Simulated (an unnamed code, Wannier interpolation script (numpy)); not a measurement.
# ZrH: Hall response under strain, part 2 of 2

How sensitive is the Hall response of ZrH to the lattice?

unnamed code; LDA, plane waves, spinors with spin–orbit coupling; Wannier interpolation.

So far, spin Hall conductivity: step 4 (sums over the zone) -78.

### Step 7. Sums over the zone

Level of this step: Wannier interpolation of LDA plane-wave DFT on spinors with spin-orbit coupling, PAW potentials; rigid bands, intrinsic parts (Wannier interpolation script (numpy)).

The script again builds its own model from the overlaps and sums it.

berry.in reads:

```
seed = w
model = projections
fermi_energy = 10.99310
temperature = 300
threads = 4
electrons = 5
meshes = 30 30 30  66 66 66  96 96 96
reduce_mesh = true
outer_window = 3.26 52.72
frozen_window = 3.26 13.99
subspace_iterations = 15
spread_steps = 150
start = atomic
broadening = 0.2
plane = -0.5 -0.5 -0.0  1 0 0  0 1 0
plane_points = 61
node_window = 0.2
node_mesh = 14
bands_file = bands.tsv
path = 0 0 0  0 -0 0.5  0.25 0.25 0.25  -0 0.5 0  0 0 0  0.5 0.5 -0.5
check_window = 1.5
```

The run is started by

```sh
python berry.py berry.in
```

Numbers of over 12 decimals in the logs are rounded to 6 here.

The program printed:

```text
Wannier interpolation of Berry-phase quantities

 bands 66, functions 20, k-points 216 (6 6 6), neighbours 10
 states in the outer window: 50 to 57; frozen: 6 to 12
 subspace: Omega_I = 19.8551 A^2 after 15 iterations; least singular value of the projections 9.12e-02; spread descent 150 steps; share on the trial orbitals 0.9829
 total spread 24.9258 A^2
   n      centre (A)                     spread (A^2)
   1    0.5458    0.4032    0.3501     1.3524
   2    0.4889    0.2292    0.2757     1.3946
   3    0.1773    0.5039   -0.5053     1.3518
   4   -0.6029   -0.6155   -0.0354     1.3055
   5   -0.1336    0.0033    0.8457     1.3176
   6   -0.3087    0.0388    0.7922     1.3263
[...]
sums are averaged over 16 operations of the point group (8 with time reversal)
 Fermi level of the model for 5 electrons at 300 K: 10.9755 eV (-18 meV from the typed one)

 bands on the path within 1.5 eV of the Fermi level: miss against the run's own, r.m.s. 4.9 meV, largest 27 meV (634 levels)
 model ready after 34 s

 anomalous Hall conductivity at the Fermi level (S/cm)
   mesh            T = 0: yz          zx          xy    |  T: yz          zx          xy       seconds   points summed
   30   30   30          0.0         0.0         0.0  |         0.0         0.0         0.0       7.5     27000
   66   66   66          0.0         0.0         0.0  |         0.0         0.0         0.0       7.3     27216
   96   96   96          0.0         0.0         0.0  |         0.0         0.0         0.0      16.6     75384
 mesh 30 30 30: spin Hall z:xy x:yz y:zx     -62.8    -121.4    -106.0; orbital    2987.9    2219.1    2990.1; Nernst   0.000   0.000   0.000
 mesh 66 66 66: spin Hall z:xy x:yz y:zx     -55.5    -128.5     -98.7; orbital    2987.3    2217.5    2990.0; Nernst   0.000   0.000   0.000
 mesh 96 96 96: spin Hall z:xy x:yz y:zx     -55.2    -129.1     -99.1; orbital    2987.4    2217.5    2990.0; Nernst   0.000   0.000   0.000
 largest part removed by the averaging on the shifted mesh 30 30 30 (noise of model and mesh): ahc 2, shc 12, ohc 3

 at the Fermi level, T = 300 K: states below 5.000, density of states 1.551 /eV a cell
[...]
plasma energies xx yy zz (eV):    3.803    3.803    5.028
[...]
spin Hall conductivity ((hbar/e) S/cm); rows current, columns field
   x         0.0        0.0        0.0
             0.0        0.0     -129.1
             0.0       99.1        0.0
   y         0.0        0.0      129.1
             0.0        0.0        0.0
           -99.1        0.0        0.0
   z         0.0      -55.2        0.0
            55.2        0.0        0.0
             0.0        0.0        0.0
 orbital (atom-centred) Hall conductivity ((hbar/e) S/cm); rows current, columns field
   x         0.0        0.0        0.0
             0.0        0.0     2217.5
             0.0    -2990.0        0.0
   y         0.0        0.0    -2217.5
             0.0        0.0        0.0
          2990.0        0.0        0.0
   z         0.0     2987.4        0.0
         -2987.4        0.0        0.0
             0.0        0.0        0.0
 Berry curvature dipole D_ab:   0.0000  -0.0357   0.0000  -0.0357   0.0000   0.0000   0.0000   0.0000   0.0000

[...]
curvature map on 61 x 61 points: largest |Omega| x y z (A^2)       33.6       72.5       22.5

 touching points of neighbouring bands within 0.2 eV: 9 found (1 s; the search isn't exhaustive)
    k (fractional)              lower band  E-EF (eV)  Chern number
  -0.0008  -0.0033   0.0051        3       0.162 line or unresolved
   0.2762  -0.0919   0.1598        5       0.183 line or unresolved
   0.4298  -0.0532   0.0565        5       0.184 line or unresolved
   0.4305  -0.0364  -0.4712        5       0.170 line or unresolved
   0.5000   0.5000  -0.5000        5      -0.001 line or unresolved
  -0.3461  -0.3429   0.3466        5      -0.084 line or unresolved
  -0.3333  -0.3333   0.3333        5      -0.059 line or unresolved
   0.3333   0.3333  -0.3333        5      -0.059 line or unresolved
  -0.1986  -0.1672   0.4641        5       0.023 line or unresolved

 done after 69 s
```

Elapsed: 70 s, on 4 threads of Intel Xeon Platinum 8488C (Sapphire Rapids), shared host; peak memory 0.73 GiB.

The model follows the run's bands within 1.5 eV of the Fermi energy to 4.9 meV r.m.s. and 27 meV at worst, inside the 50 and 400 meV that were set as limits.

On the meshes from coarse to fine the spin Hall component z:xy at 300 K reads -63, -56 and -55 (hbar/e) S/cm. The last step changes it by under 1 %.

### Step 8. Self-consistent run, the unnamed code

The cell is changed (volume strain -0.030, counted from the unstrained cell), and the chain is run anew.

The cell differs from the one that the last finished run ended in (a 3.484 → 3.383 Å, b 3.484 → 3.383 Å, c 3.484 → 3.383 Å).

input.yaml reads:

```yaml
crystal:
  lattice:
    - [-1.62730173, 1.62730173, 2.47910031]
    - [1.62730173, -1.62730173, 2.47910031]
    - [1.62730173, 1.62730173, -2.47910031]
  atoms:
    - { symbol: Zr, position: [0.0, 0.0, 0.0] }
    - { symbol: H, position: [0.75, 0.25, 0.5] }
kpoints:
  mp_grid: { grid: [9, 9, 9] }
  band_path:
    path:
      - [0.0, 0.0, 0.0]
      - [0.0, 0.0, 0.5]
      - [0.25, 0.25, 0.25]
      - [0.0, 0.5, 0.0]
      - [0.0, 0.0, 0.0]
      - [0.5, 0.5, -0.5]
    npoints: 15
scf:
  occupations: { method: fermi_dirac, width: 0.05 }
  n_extra_bands: 17
  max_iter: 120
hamiltonian:
  xc: lda
magnetization:
  noncollinear: true
  spin_orbit: true
output:
  write_bands: true
  eigenvalues: true
checkpoint:
  write: ck
```

The run is started by

```sh
dft run input.yaml --threads 4 --pin off --max-ram 9216MiB --backend cpu --events-out ev --progress --plain --runs-dir out
```

The program printed:

```text
[...]
Crystal: 2 atoms, lattice volume = 26.260 Å³
Basis set: ecut = 420 eV, 541 PW (Γ)
Bands: 30, of which v1, the nominal top of the filled ones, is band 13 counted from 1 (12 counted from 0)
Symmetry: 8 space group operations + 8 with time reversal
[...]
k-points: 75 of 729 (time reversal used)
Projection manifold: j_resolved (fully-relativistic pseudo-atomic orbitals)
[...]
k-point 0: bands = [... 9 lower, 4.3700, 12.3870, 12.3870, 13.0113, 13.0113, 13.0650, 13.0650, 14.5966, ... 13 higher]
  k-point 1: bands = [... 9 lower, 4.7549, 12.0071, 12.0111, 12.7107, 12.7122, 13.2392, 13.2422, 14.6379, ... 13 higher]
  k-point 2: bands = [... 9 lower, 5.6867, 10.7081, 10.7092, 13.5500, 13.5541, 13.6788, 13.6929, 13.8793, ... 13 higher]
  k-point 74: bands = [... 9 lower, 6.9831, 9.6730, 9.6742, 12.1961, 12.2193, 16.3232, 16.3400, 16.8701, ... 13 higher]
[key lines of the parts left out:]
SCF converged after 6 iterations
Magnetization: |M| = 0.0000 μB,  M = (+0.0000, +0.0000, +0.0000) μB
Free energy (F): -4094.673677 eV
Fermi energy:    12.241561 eV
```

The job ended after 3.2 s (4 threads; peak memory 0.53 GiB; 11 s of CPU time).

Read from the output:

```
Fermi energy : 12.24 eV
```

The run, held to time reversal, converged; its Fermi energy lies at 12.24 eV on this program's zero.

### Step 9. Overlaps and projections

The Wannier step is made anew for this run.

Trial orbitals: Zr 5s, Zr 5p, Zr 4d and H 1s (20 spinor functions). The windows are counted from the Fermi energy of the run before: outer to 44.7 eV above it, frozen to 3.0 eV.

input.yaml, the sections that differ from step 8:

```yaml
kpoints:
  mp_grid: { grid: [9, 9, 9] }
checkpoint:
  read: ck
output:
  wannier:
    kmesh: [6, 6, 6]
    projections:
      - { species: Zr, l: s, shell: 5 }
      - { species: Zr, l: p, shell: 5 }
      - { species: Zr, l: d, shell: 4 }
      - { species: H, l: s, shell: 1 }
    seedname: w
    disentanglement: { window: [4.22, 56.94], frozen_window: [4.22, 15.24] }
# crystal, scf, hamiltonian, magnetization: as in step 8
```

The program printed:

```text
[...]
Crystal: 2 atoms, lattice volume = 26.260 Å³
Basis set: ecut = 420 eV, 541 PW (Γ)
Bands: 30, of which v1, the nominal top of the filled ones, is band 13 counted from 1 (12 counted from 0)
Symmetry: 8 space group operations + 8 with time reversal
[...]
k-points: 75 of 729 (time reversal used)
Projection manifold: j_resolved (fully-relativistic pseudo-atomic orbitals)
[...]
k-point 0: bands = [... 9 lower, 4.3700, 12.3870, 12.3870, 13.0113, 13.0113, 13.0650, 13.0650, 14.5967, ... 13 higher]
  k-point 1: bands = [... 9 lower, 4.7549, 12.0071, 12.0111, 12.7107, 12.7122, 13.2392, 13.2422, 14.6379, ... 13 higher]
  k-point 2: bands = [... 9 lower, 5.6867, 10.7082, 10.7092, 13.5501, 13.5541, 13.6788, 13.6929, 13.8793, ... 13 higher]
  k-point 74: bands = [... 9 lower, 6.9831, 9.6731, 9.6742, 12.1961, 12.2193, 16.3233, 16.3400, 16.8701, ... 13 higher]
[key lines of the parts left out:]
SCF converged after 2 iterations
Magnetization: |M| = 0.0000 μB,  M = (+0.0000, +0.0000, +0.0000) μB
Free energy (F): -4094.673677 eV
Fermi energy:    12.241590 eV
```

It took 14 s on 4 threads; peak memory 0.88 GiB; 37 s of CPU time.

The run wrote the overlaps, projections and energies for the next step.

### Step 10. Interpolation on dense meshes

The script again builds its own model from the overlaps and sums it.

berry.in reads:

```
seed = w
model = projections
fermi_energy = 12.24156
temperature = 300
threads = 4
electrons = 5
meshes = 30 30 30  66 66 66  96 96 96
reduce_mesh = true
outer_window = 4.22 56.28
frozen_window = 4.22 15.24
subspace_iterations = 15
spread_steps = 150
start = atomic
l_leaves_out = 2  # p shells of the metals
broadening = 0.05
plane = -0.5 -0.5 -0.0  1 0 0  0 1 0
plane_points = 61
node_window = 0.2
node_mesh = 14
bands_file = bands.tsv
path = 0 0 0  -0 0 0.5  0.25 0.25 0.25  -0 0.5 0  0 0 0  0.5 0.5 -0.5
check_window = 1.5
```

The run is started by

```sh
python berry.py berry.in
```

The program printed:

```text
Wannier interpolation of Berry-phase quantities

 bands 66, functions 20, k-points 216 (6 6 6), neighbours 10
 states in the outer window: 50 to 57; frozen: 6 to 10
 subspace: Omega_I = 19.3568 A^2 after 15 iterations; least singular value of the projections 7.86e-02; spread descent 150 steps; share on the trial orbitals 0.9824
 total spread 24.3115 A^2
   n      centre (A)                     spread (A^2)
   1    0.0401    0.0978   -0.8324     1.2767
   2    0.0288   -0.1834   -0.8656     1.2624
   3    0.2796   -0.0644    0.7512     1.3008
   4    0.2623    0.0536    0.7840     1.2822
   5   -0.5387    0.2638    0.4723     1.3189
   6   -0.6579   -0.1075    0.4210     1.3062
[...]
sums are averaged over 16 operations of the point group (8 with time reversal)
 Fermi level of the model for 5 electrons at 300 K: 12.2187 eV (-23 meV from the typed one)

 bands on the path within 1.5 eV of the Fermi level: miss against the run's own, r.m.s. 9.0 meV, largest 68 meV (608 levels)
 model ready after 30 s

 anomalous Hall conductivity at the Fermi level (S/cm)
   mesh            T = 0: yz          zx          xy    |  T: yz          zx          xy       seconds   points summed
   30   30   30          0.0         0.0         0.0  |         0.0         0.0         0.0       8.1     27000
   66   66   66          0.0         0.0         0.0  |         0.0         0.0         0.0       7.9     27216
   96   96   96          0.0         0.0         0.0  |         0.0         0.0         0.0      21.5     75384
 mesh 30 30 30: spin Hall z:xy x:yz y:zx     -89.5    -126.2    -116.5; orbital    3127.1    2238.4    3032.5; Nernst   0.000   0.000   0.000
 mesh 66 66 66: spin Hall z:xy x:yz y:zx     -89.0    -126.6    -110.8; orbital    3128.3    2237.9    3033.7; Nernst   0.000   0.000   0.000
 mesh 96 96 96: spin Hall z:xy x:yz y:zx     -90.1    -128.1    -110.0; orbital    3128.1    2237.8    3033.5; Nernst   0.000   0.000   0.000
 largest part removed by the averaging on the shifted mesh 30 30 30 (noise of model and mesh): ahc 2, shc 19, ohc 8

 at the Fermi level, T = 300 K: states below 5.000, density of states 1.501 /eV a cell
[...]
plasma energies xx yy zz (eV):    4.128    4.128    5.462
[...]
spin Hall conductivity ((hbar/e) S/cm); rows current, columns field
   x         0.0        0.0        0.0
             0.0        0.0     -128.1
             0.0      110.0        0.0
   y         0.0        0.0      128.1
             0.0        0.0        0.0
          -110.0        0.0        0.0
   z         0.0      -90.1        0.0
            90.1        0.0        0.0
             0.0        0.0        0.0
 orbital (atom-centred) Hall conductivity ((hbar/e) S/cm); rows current, columns field
   x         0.0        0.0        0.0
             0.0        0.0     2237.8
             0.0    -3033.5        0.0
   y         0.0        0.0    -2237.8
             0.0        0.0        0.0
          3033.5        0.0        0.0
   z         0.0     3128.1        0.0
         -3128.1        0.0        0.0
             0.0        0.0        0.0
 Berry curvature dipole D_ab:   0.0000  -0.0370   0.0000  -0.0370   0.0000   0.0000   0.0000   0.0000   0.0000

[...]
curvature map on 61 x 61 points: largest |Omega| x y z (A^2)       40.0       18.0       31.9

 touching points of neighbouring bands within 0.2 eV: 11 found (2 s; the search isn't exhaustive)
    k (fractional)              lower band  E-EF (eV)  Chern number
   0.4490  -0.1344   0.0814        5      -0.056 line or unresolved
  -0.0802   0.4225   0.1150        5      -0.023 line or unresolved
   0.2084  -0.2483   0.2082        5       0.192 line or unresolved
   0.1292  -0.3809   0.3790        5      -0.071 line or unresolved
   0.2876  -0.1187  -0.3204        5       0.156 line or unresolved
  -0.3333  -0.3333   0.3333        5      -0.054 line or unresolved
   0.1172  -0.4275  -0.1151        5      -0.109 line or unresolved
   0.3333   0.3333  -0.3333        5      -0.054 line or unresolved
   0.0076   0.0083  -0.0072        3       0.163 line or unresolved
  -0.5000  -0.5000   0.5000        5       0.126 line or unresolved
   0.4263  -0.1067  -0.4180        5      -0.026 line or unresolved

 done after 72 s
```

Elapsed: 72 s, on 4 threads; peak memory 0.73 GiB.

Counting electrons on the dense mesh moves the Fermi energy by -23 meV from the typed one; the mesh and smearing of the self-consistent run and the miss of the model all enter. All sums of the script use the moved value.

The model follows the run's bands within 1.5 eV of the Fermi energy to 9.0 meV r.m.s. and 68 meV at worst, inside the 50 and 400 meV that were set as limits.

On the meshes from coarse to fine the spin Hall component z:xy at 300 K reads -90, -89 and -90 (hbar/e) S/cm. The last step changes it by about 1 %, so at the Fermi energy the sum has settled for this model.

### Step 11. Side by side

```
                 run  spin Hall conductivity ((hbar/e) S/cm)  miss along the path near the Fermi energy, r.m.s. (eV)  core-minutes
          unstrained                                     -78                                                 0.00748           5.5
volume strain +0.060                                     -55                                                 0.00488           5.8
volume strain -0.030                                     -90                                                 0.00903           5.9
```

The runs together, line z:xy. Spin Hall conductivity, z:xy against shift of the Fermi energy, zero at the neutral filling; values in (hbar/e) S/cm:

```
shift of the Fermi energy (eV)  unstrained  volume strain +0.060  volume strain -0.030
                         -1.50        71.9                  41.2                  76.1
                         -1.35        85.4                  61.9                  88.7
                         -1.20        89.4                  86.4                    89
                         -1.05        75.5                  82.4                  78.1
                         -0.95        81.3                  69.9                    98
                         -0.80         155                   119                   152
                         -0.65       -22.1                 -15.5                 -12.2
                         -0.50       -92.9                 -94.1                  -115
                         -0.35        -144                  -131                  -152
                         -0.20        -130                  -103                  -132
                         -0.05       -87.1                 -59.4                 -98.6
                          0.00       -77.5                 -55.2                 -90.1
                          0.05         -71                 -57.9                 -82.3
                          0.20       -85.1                 -77.5                 -85.9
                          0.35        -157                  -178                  -159
                          0.50        -375                  -436                  -374
                          0.65        -512                  -560                  -496
                          0.80        -610                  -636                  -588
                          0.95        -525                  -519                  -535
                          1.05        -473                  -444                  -495
                          1.20        -394                  -387                  -423
                          1.35        -292                  -140                  -338
                          1.50       -28.5                  12.6                 -88.6
```

The three components z:xy, x:yz and y:zx, in (ħ/e) S/cm:

```
                 run  z:xy  x:yz  y:zx
          unstrained   -78  -121  -102
volume strain +0.060   -55  -129   -99
volume strain -0.030   -90  -128  -110
```

### Step 12. What came out

| Property | Result |
| --- | --- |
| spin Hall conductivity z:xy, unstrained | -78 (hbar/e) S/cm |
| spin Hall conductivity z:xy, volume strain +0.060 | -55 (hbar/e) S/cm |
| spin Hall conductivity z:xy, volume strain -0.030 | -90 (hbar/e) S/cm |

**Reading.** The component that moves most, z:xy, spans -90 to -55 (ħ/e) S/cm over the 3 runs whose values stand. Atoms moved with the cell and were not relaxed. The key l_leaves_out is set in some of the runs alone, so the orbital Hall values in their logs rest on different operators. Only the intrinsic part is computed; wherever there are carriers, scattering adds side-jump and skew parts of either sign. The cell comes from a database of computed structures and need not be a phase that has been made.

[Logs and program files are shortened in this print: banners, set-up blocks, solver, clock and traceback lines can be left out without a mark of their own.]

[Logs are printed without paths, hosts, clocks, repeated set-up lines and the standing remarks that a program may print on its own settings, such as how far it seeks lower states.]

[Hosts, paths, dates, database ids (printed as entryN), source tags and the programs' standing remarks are cut or masked in the printed files.]

[Where a cell is said to come from a database of computed structures, the database is the Materials Project.]

[Lattice constants of own cells that a recipe calls measured were typed without a cited source.]
